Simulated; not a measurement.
Entries from a set of simulations; values are calculated unless marked as measured.

CeAl3Cu (I4mm): electron–phonon coupling and resistivity. Symmetry: I4mm, No. 107, tetragonal system. Conventional cell: a = 4.240 Å, b = 4.240 Å, c = 10.568 Å, α = 90.00°, β = 90.00°, γ = 90.00°. Nearest to Ce lie 12 Al at 3.15 to 3.40 Å and 4 Cu at 3.31 Å. Nearest to Al lie 1 Cu at 2.39 Å and 4 Al at 2.71 Å and 4 Ce at 3.15 Å. Al has 2 Cu at 2.44 Å and 6 Al at 2.71 to 3.00 Å and 4 Ce at 3.37 to 3.40 Å nearest. Nearest to Cu lie 5 Al at 2.39 to 2.44 Å and 4 Ce at 3.31 Å. Farther neighbours are not listed. The calculation used DFT PBEsol, scalar-relativistic, plane waves, PAW, the trivalent lanthanide norm-conserving with 4f in the core; PAW set nc+soft_1, with cutoff 653.073 eV, 8×8×8 k-mesh, Methfessel-Paxton occupations, smearing width 0.2 eV, 20×20×20 scattering mesh, 2×2×2 q-mesh, PAW set nc+soft 1 in one of its runs. The run is PBEsol, q 2×2×2, k 8×8×8, scattering 20×20×20 (scattering mesh 20×20×20), the coupling constant λ is 0.201 and the log mean phonon energy ħω_log is 18.3 meV. The states at the Fermi level are 0.626 states/eV/spin/cell, the resistivity at 300 K is 10.7, 10.7, 16.8 μΩ cm (xx, yy, zz) and the Drude plasma energy is 4.65, 4.65, 3.83 eV (xx, yy, zz). The resistivity times mean free path is 18.6, 18.6, 24.0 × 10⁻¹⁶ Ω m² (xx, yy, zz) and the Hall coefficient at 300 K is 17, 17, 14 (field along x, y, z) × 10⁻¹¹ m³/C. The change between its two finest scattering meshes is λ 4 %, resistivity at 300 K 9 % and the time of that run is 19 min. It took 6 runs, 42 min in all on 8 threads of Arm Neoverse V1, shared host (the runs of this entry). On the last rung that gave a resistivity at the base settings (q 2×2×2, k 8×8×8, scattering 20×20×20), CeAl3Cu (I4mm) has λ = 0.20 and a phonon-limited resistivity of 12.7 μΩ cm at 300 K. The Sommerfeld coefficient follows from γ = (π²/3) k_B² N(E_F)(1 + λ) with both spins counted, 3.55 with the factor and 2.95 without (mJ/(mol K²), run with scattering mesh 20×20×20). The files freeze the 4f shell of Ce into the core, so its moment is left out. The program's warnings: mixed PAW set. By the run's own test, which takes the component that moves most, the resistivity at 300 K moves by 9 % between its two finest scattering meshes, so it is not converged. In the run quoted no mode is imaginary at the wavevectors of the 2×2×2 mesh; wavevectors off that mesh are interpolated. Only scattering by harmonic phonons counts; impurities, grain boundaries and thermal expansion are left out. The 4f shell is frozen in the core as a trivalent ion, so 4f moments, their disorder scattering and any valence change are absent. In some cerium compounds the valence is mixed, which this core cannot show.

[Hosts, paths, dates, database ids (printed as entryN), source tags and the programs' standing remarks are cut or masked in the printed files.]
